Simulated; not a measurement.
# Charge state 0 of N_Al in AlN (F-43m), part 2 of 2

Wanted: the geometry of N_Al at charge 0 in AlN (F-43m), and the states that it brings. We take a cell of 54 host atoms with 1 Al taken out and 1 N put in.

Plane-wave PAW DFT, r2SCAN; relaxation and single points of a defect supercell.

So far. Step 2 (Relaxing the atoms, r2SCAN): Among the atoms that came to bonding distance: N36–N35 1.28 Å (from 1.89).

## 3. Levels and charges at this geometry

Level of this step: plane-wave PAW DFT, r2SCAN; single point of a neutral defect supercell on the structure relaxed with r2SCAN; PAW set soft_1.

Defect states can disperse in a cell of this size, so the energy is taken again at a 2×2×2 shifted mesh, on the relaxed structure. This run also reports how far each state near the gap is spread.

The sampling is now a 2×2×2 shifted mesh.

File q0.point/input.yaml:

```yaml
crystal:
  checkpoint: "../q0.relax.run"
  host: checkpoint
basis:
  ecutwfc: 500
  xc_grid: 2
hamiltonian:
  xc: r2scan
  pseudopotentials: { kind: paw, paw: { folder: soft_1 } }
kpoints:
  mp_grid: { grid: [2, 2, 2], shift: [0.5, 0.5, 0.5] }
scf:
  occupations: { method: fermi_dirac, width: 0.01 }
  max_iter: 60
output:
  forces: true
  eigenvalues: true
  charged_corrections:
    epsilon: 4.64
    static_epsilon: 8.51
    defect_position: [0.333333, 0.666667, 0.666667]
  eigenstates: { localisation: true }
  populations: true
  band_densities: [{ bands: [v1, v1] }, { bands: [c1, c1] }]
  write_density: true
  write_potential: true
  volumetric_format: npy
  elf: true
checkpoint:
  read: "../q0.relax.run"
  write: "../q0.point.run"
  compress: false
  write_wavefunctions: false
  write_every: 100000
```

Run with:

```bash
$ dft run input.yaml --threads 4 --pin off --max-ram 7536MiB --backend cpu --events-out ev --progress --plain --runs-dir out
```

Numbers of over 12 decimals in the logs are rounded to 6 here.

Output:

```text
[...]
Warning: at least one further symmetry operation maps every atom of the structure, as the run holds it, onto an atom to within 2.75e-5 (fractional), and is not used: no operation is sought that the atoms, as the run holds them, miss by more than 2.00e-5, [...]
crystal.checkpoint: the structure is that of <dir>, a `relax` run, at its step 14: its result, under r2scan at a charge of 0 e; 54 atoms read, 0 with a starting moment; crystal.structure_sha256 for this input is
[...]
Crystal: 54 atoms, lattice volume = 563.102 Å³
Basis set: ecut = 500 eV, 14331 PW (Γ), exchange–correlation on 144×144×144 points (8 copies of the dense FFT grid, shifted against one another)
Bands: 163, of which v1, the nominal top of the filled ones, is band 109 counted from 1 (108 counted from 0)
Symmetry: 1 space group operations
[...]
k-points: 4 of 8 (time reversal used)
[...]
Stability of the state it starts from, as read at its close in the unpolarized treatment: not read negative (Ritz values of 1 − χ₀K, real part plus size of imaginary part, from 1.1 to 2.5, by its mixing steps under no symmetry)
[...]
SCF iter   8: F=-24901.879006 eV  HF=-24901.879006 eV  |F-HF|=2.39e-9  |Δ(HF+E_count)|=   1.23e-8  Δρ=2.14e-6  dr2=1.63e-8  dr2_τ=1.77e-9  ethr=4.59e-11  ⟨swp⟩=12.8  Hψ=4176  notcnv=0
SCF 1 converged in 8 iterations: F = -24901.879006 eV  dr2 = 1.63e-8
[...]
SCF converged after 8 iterations
Free energy (F): -24901.879006 eV
[...]
Internal energy: -24901.879006 eV  (E = F + TS)
E sigma→0 (E₀):  -24901.879006 eV
Fermi energy:    8.764318 eV
[...]
--- Forces (eV/Å), atoms counted from 1 ---
  atom   1  Al     0.03746092     0.04442022     0.04283524
  atom   2  N     -0.04536710    -0.04166758    -0.04064666
  [... 2 atoms left out ...]
  atom   5  Al     0.03528517     0.02201792     0.04903425
  [... 11 atoms left out ...]
  atom  17  Al     0.03969384     0.07186970     0.07288264
  atom  18  N     -0.16111432    -0.05095885    -0.05197995
  [... 2 atoms left out ...]
  atom  21  Al     0.04985027     0.02183241     0.03687423
  [... 7 atoms left out ...]
  atom  29  Al     0.07110793     0.03735059     0.07085358
  atom  30  N     -0.05441443    -0.15390533    -0.05268590
  [... 2 atoms left out ...]
  atom  33  Al     0.07339613     0.07213080     0.04080893
  atom  34  N     -0.05415510    -0.05060081    -0.16180682
  atom  35  N      0.04347839     0.03839703     0.04164328
  atom  36  N      0.11357259     0.12037287     0.11513393
  [... 18 atoms left out ...]
  max |Σ_I F_I| component: 1.60e-2 eV/Å
--- Band table (eV) ---
[...]
[... further k-points left out ...]
--- Löwdin populations: 54 sites ---
  site symbol       q [e]
     0     Al      1.8833
     1      N      6.0466
  [... 2 atoms left out ...]
     4     Al      1.8855
  [... 11 atoms left out ...]
    16     Al      1.8851
    17      N      5.9132
  [... 2 atoms left out ...]
    20     Al      1.8855
  [... 7 atoms left out ...]
    28     Al      1.8851
    29      N      5.9129
  [... 2 atoms left out ...]
    32     Al      1.8851
    33      N      5.9132
    34      N      4.9222
    35      N      5.4568
  [... 18 atoms left out ...]
  spilling = 0.008039 (of n_electrons = 218.000000)
--- Band densities, each state counted as filled ---
  window                                       electrons  max residual (eV)  cut levels
  bands: [v1, v1]                               2.000000             2.6e-9           0
  bands: [c1, c1]                               2.000000             2.2e-4           0
```

Wall time 39 s (4 threads of Arm Neoverse V2, shared host); peak memory 2.5 GiB.

Under r2SCAN at a 2×2×2 shifted mesh the largest force component on this structure is 0.16 eV/Å, so it isn't at rest in these settings.

States next to the filling edge at the first k-point, on the run's own zero (eigenstates.tsv). The participation number counts the atoms that a state is spread over, of 54; bands count from 0.

```
spin  band  energy (eV)  occupation  participation  largest share on  share
both   103        6.258        2.00           20.0               N18   0.09
both   104        6.377        2.00           23.7               N16   0.09
both   105        6.377        2.00           23.7               N28   0.08
both   106        7.020        2.00            9.2               N30   0.24
both   107        7.022        2.00            9.2               N18   0.20
both   108        7.623        2.00            6.8               N18   0.20
both   109        9.616        0.00            5.0               N35   0.38
both   110        9.617        0.00            5.0               N35   0.38
both   111       11.637        0.00           47.0              Al23   0.03
both   112       11.868        0.00           47.8              Al11   0.04
both   113       11.868        0.00           47.8              Al27   0.04
```

Under r2SCAN at the first k-point of a 2×2×2 shifted mesh, the highest filled state is spread over 7 of 54 atoms, and the lowest empty one, 1.99 eV above it, is spread over 5 of 54 atoms.

Löwdin populations of the atoms near the centre, and their excess over far atoms of the same element, which can also hold differences between inequivalent host sites (the log counts sites from 0):

```
atom  distance from the centre (Å)  electrons  excess
 N35                          0.40      4.922  -1.125
 N36                          1.69      5.457  -0.591
 N34                          2.06      5.913  -0.134
 N18                          2.06      5.913  -0.134
 N30                          2.06      5.913  -0.134
Al33                          3.06      1.885  -0.002
Al17                          3.06      1.885  -0.002
Al29                          3.06      1.885  -0.002
```

Smooth density of the highest filled band in the ac plane at fractional y = 0.667, through the centre, with atoms of Al and N within 0.45 Å of it.

Values in Å⁻³, 13 rows by 16 columns, each cell a mean:
```
0.00 0.00 0.00 0.00 0.00 0.00 0.00 0.00 0.00 0.00 0.00 0.00 0.00 0.00 0.00 0.00
0.01 0.01 0.01 0.00 0.00 0.00 0.00 0.00 0.00 0.00 0.00 0.00 0.00 0.00 0.00 0.01
0.01 0.03 0.06 0.01 0.01 0.01 0.01 0.00 0.00 0.00 0.00 0.00 0.00 0.00 0.00 0.01
0.00 0.01 0.05 0.01 0.09 0.23 0.03 0.01 0.00 0.00 0.00 0.00 0.00 0.00 0.00 0.00
0.00 0.00 0.01 0.01 0.03 0.29 0.17 0.01 0.00 0.00 0.00 0.00 0.00 0.00 0.00 0.00
0.00 0.00 0.00 0.00 0.00 0.01 0.02 0.01 0.00 0.00 0.00 0.00 0.00 0.00 0.00 0.00
0.00 0.00 0.00 0.00 0.01 0.02 0.05 0.05 0.02 0.00 0.00 0.00 0.00 0.00 0.00 0.00
0.00 0.00 0.00 0.00 0.00 0.00 0.01 0.03 0.01 0.00 0.00 0.00 0.00 0.00 0.00 0.00
0.00 0.00 0.00 0.00 0.00 0.00 0.00 0.01 0.01 0.00 0.00 0.00 0.00 0.00 0.00 0.00
0.00 0.00 0.00 0.00 0.00 0.00 0.00 0.01 0.01 0.01 0.00 0.00 0.00 0.00 0.00 0.00
0.00 0.00 0.00 0.00 0.00 0.00 0.00 0.00 0.00 0.00 0.00 0.01 0.00 0.00 0.00 0.00
0.00 0.00 0.00 0.00 0.00 0.00 0.00 0.00 0.00 0.00 0.00 0.00 0.00 0.00 0.00 0.00
0.00 0.00 0.00 0.00 0.00 0.00 0.00 0.00 0.00 0.00 0.00 0.00 0.00 0.01 0.00 0.00
```
Columns run along a (9.3 Å), rows up along c (9.3 Å). Atoms in or near the plane, at fractional coordinates: Al at (0.00, 0.00), Al at (0.00, 0.33), Al at (0.00, 0.67), Al at (0.33, 0.01), Al at (0.33, 0.34), N at (0.35, 0.68), Al at (0.67, 0.00), Al at (0.67, 0.33), Al at (0.68, 0.66).

Smooth density of the lowest empty band in the ac plane at fractional y = 0.667, through the centre, with atoms of Al and N within 0.45 Å of it.

Ten steps, logarithmic in the rise over the least value, from '0' (0.00 × 1e-1 Å⁻³) to '9' (7.83 × 1e-1 Å⁻³), each cell a mean:
```
00000000011100000000000000
00000000122210000000000010
00000000133321100000000011
10220122123332110000000011
10232145523433211000000011
10233147872344321000000001
00122037996323331000000000
00011004689731221000000000
00000000269852011000000000
00000000036652000000000000
00000000001222000000000000
00000000012110000000000000
00000000013331000000000000
00000000001232000000000000
00000000000000000000000000
00000000000011000000000000
00000000000111100000000000
00000000000011100000000000
00000000000000000000000000
00000000000000000000000000
00000000000000000000000000
00000000000000000000000000
00000000000000000000000000
00000000000000000000000000
```
Columns run along a (9.3 Å), rows up along c (9.3 Å). Atoms in or near the plane, at fractional coordinates: Al at (0.00, 0.00), Al at (0.00, 0.33), Al at (0.00, 0.67), Al at (0.33, 0.01), Al at (0.33, 0.34), N at (0.35, 0.68), Al at (0.67, 0.00), Al at (0.67, 0.33), Al at (0.68, 0.66).

Valence density in the ac plane at fractional y = 0.667, through the centre, with atoms of Al and N within 0.45 Å of it. It is the smooth field of the valence electrons, not physical close to the nuclei.

Ten steps, logarithmic in the rise over the least value, from '_' (0.0 e/Å³) to '@' (3.6 e/Å³), each cell a mean:
```
__..::--------::....::----------::....::----------..
------::......::------::::....::----------::::::::--
++++++--::....::--======::......--==++++==--....::==
++****++--::::::==++**++==::....--==******==--::::==
++**##**==----==++**####**==::::--==**####**==--::--
==**##**++==++**##%%%%%%##**==::::==**######**==----
::==++++++--==##@@@@%%%%##**++--..::==********++--..
__::====--::--**@@@@@@##**++==--..__::==++++++==--__
....::::::....--**%%%%##++----::::..__::--------::..
------::..____..--++**++==::..::::--------::::::::--
==++++==::..____..--====--::__..::==++++==--::..::--
++******==::....::--======--....::==******++--::::--
++**####**==--::--==++****++--::::==**####**++--::--
==**######++==::--==**####**++--::==++######**==--::
::==******++==::..--++******++==..::==++******++--..
__::==++++++==::__..--++++++++==..__::==++++++==--__
....::--------::......----====--::....::--------::..
--------::..::::--------::::::::----------::....::--
==++++==--....::--==++==--::....--==++++==--....::--
++******==--::::==++****++--::..--==******++--::::--
++**####**==----==++####**++--::--==**####**++--::--
==**######++==::--++**####**++--::==++######**==--::
::++******++==::..--++**##**++--..::==********++--..
__::==++++++==::__..--++++++==--..__::==++++++==--__
```
Columns run along a (9.3 Å), rows up along c (9.3 Å). Atoms in or near the plane, at fractional coordinates: Al at (0.00, 0.00), Al at (0.00, 0.33), Al at (0.00, 0.67), Al at (0.33, 0.01), Al at (0.33, 0.34), N at (0.35, 0.68), Al at (0.67, 0.00), Al at (0.67, 0.33), Al at (0.68, 0.66).

From the caveats of place-levels on the r2SCAN run of this state at a 2×2×2 shifted mesh, each cut to its opening words:

- charge 0: its alignment with the host at atomic sites is doubtful: the mean over the far sites moves by +0.0642 eV from their farther parts to their nearer, more than [...]
- charge 0: its sublattices stand up to 0.0052 Å off the host's, which by the two runs' forces adds about -0.02 eV to its energy against the host's, and moves the band [...]

## 4. Outcome

```yaml
charge: 0
total_moment: none, the run has no spin polarisation
energy_gained_in_the_first_finished_relaxation_of_this_state_as_set_up: 2.12 eV, from the randomly displaced start
largest_displacement_from_the_ideal_sites: 0.40 Å
neighbours_of_n35: N 1.28, N 2.22, N 2.22, N 2.22, Al 2.84, Al 2.84, Al 2.84 Å
move_of_n35_off_its_site: 0.41 Å
highest_filled_state_at_the_first_k_point: spread over 7 of 54 atoms
lowest_empty_state_at_the_first_k_point: 1.99 eV above it, spread over 5 of 54 atoms
```

At charge 0 the cell relaxes by 2.12 eV from its start (a figure that depends in part on that start) in its first finished relaxation; after the last one (r2SCAN) atoms stand up to 0.40 Å from the ideal sites; at the first k-point the highest filled state is spread over 7 of 54 atoms and the lowest empty one lies 1.99 eV above it. place-levels (r2SCAN) holds charge 0 at 0 μB, and puts (0/−1) at 2.60 eV above the valence top, with a gap of 3.92 eV. The energy fell by 2.124 eV from the randomly displaced start; against the sites as typed, N35 ends farthest off, by 0.40 Å, once the mean shift is taken out. Keep in mind: r2SCAN makes the gap too small and tends to spread out bound carriers; force components of up to 0.16 eV/Å remain in a run at the final settings.

[Logs are printed without paths, hosts, clocks, repeated set-up lines and the standing remarks that a program may print on its own settings, such as how far it seeks lower states.]

[Hosts, paths, dates, database ids (printed as entryN), source tags and the programs' standing remarks are cut or masked in the printed files.]

[A defect's name tells the site on which it was built; relaxed atoms can leave that site.]

[For some hosts the program warned that the k-mesh of the response run may be too coarse for force constants and the static dielectric constant; such warnings are not shown here.]
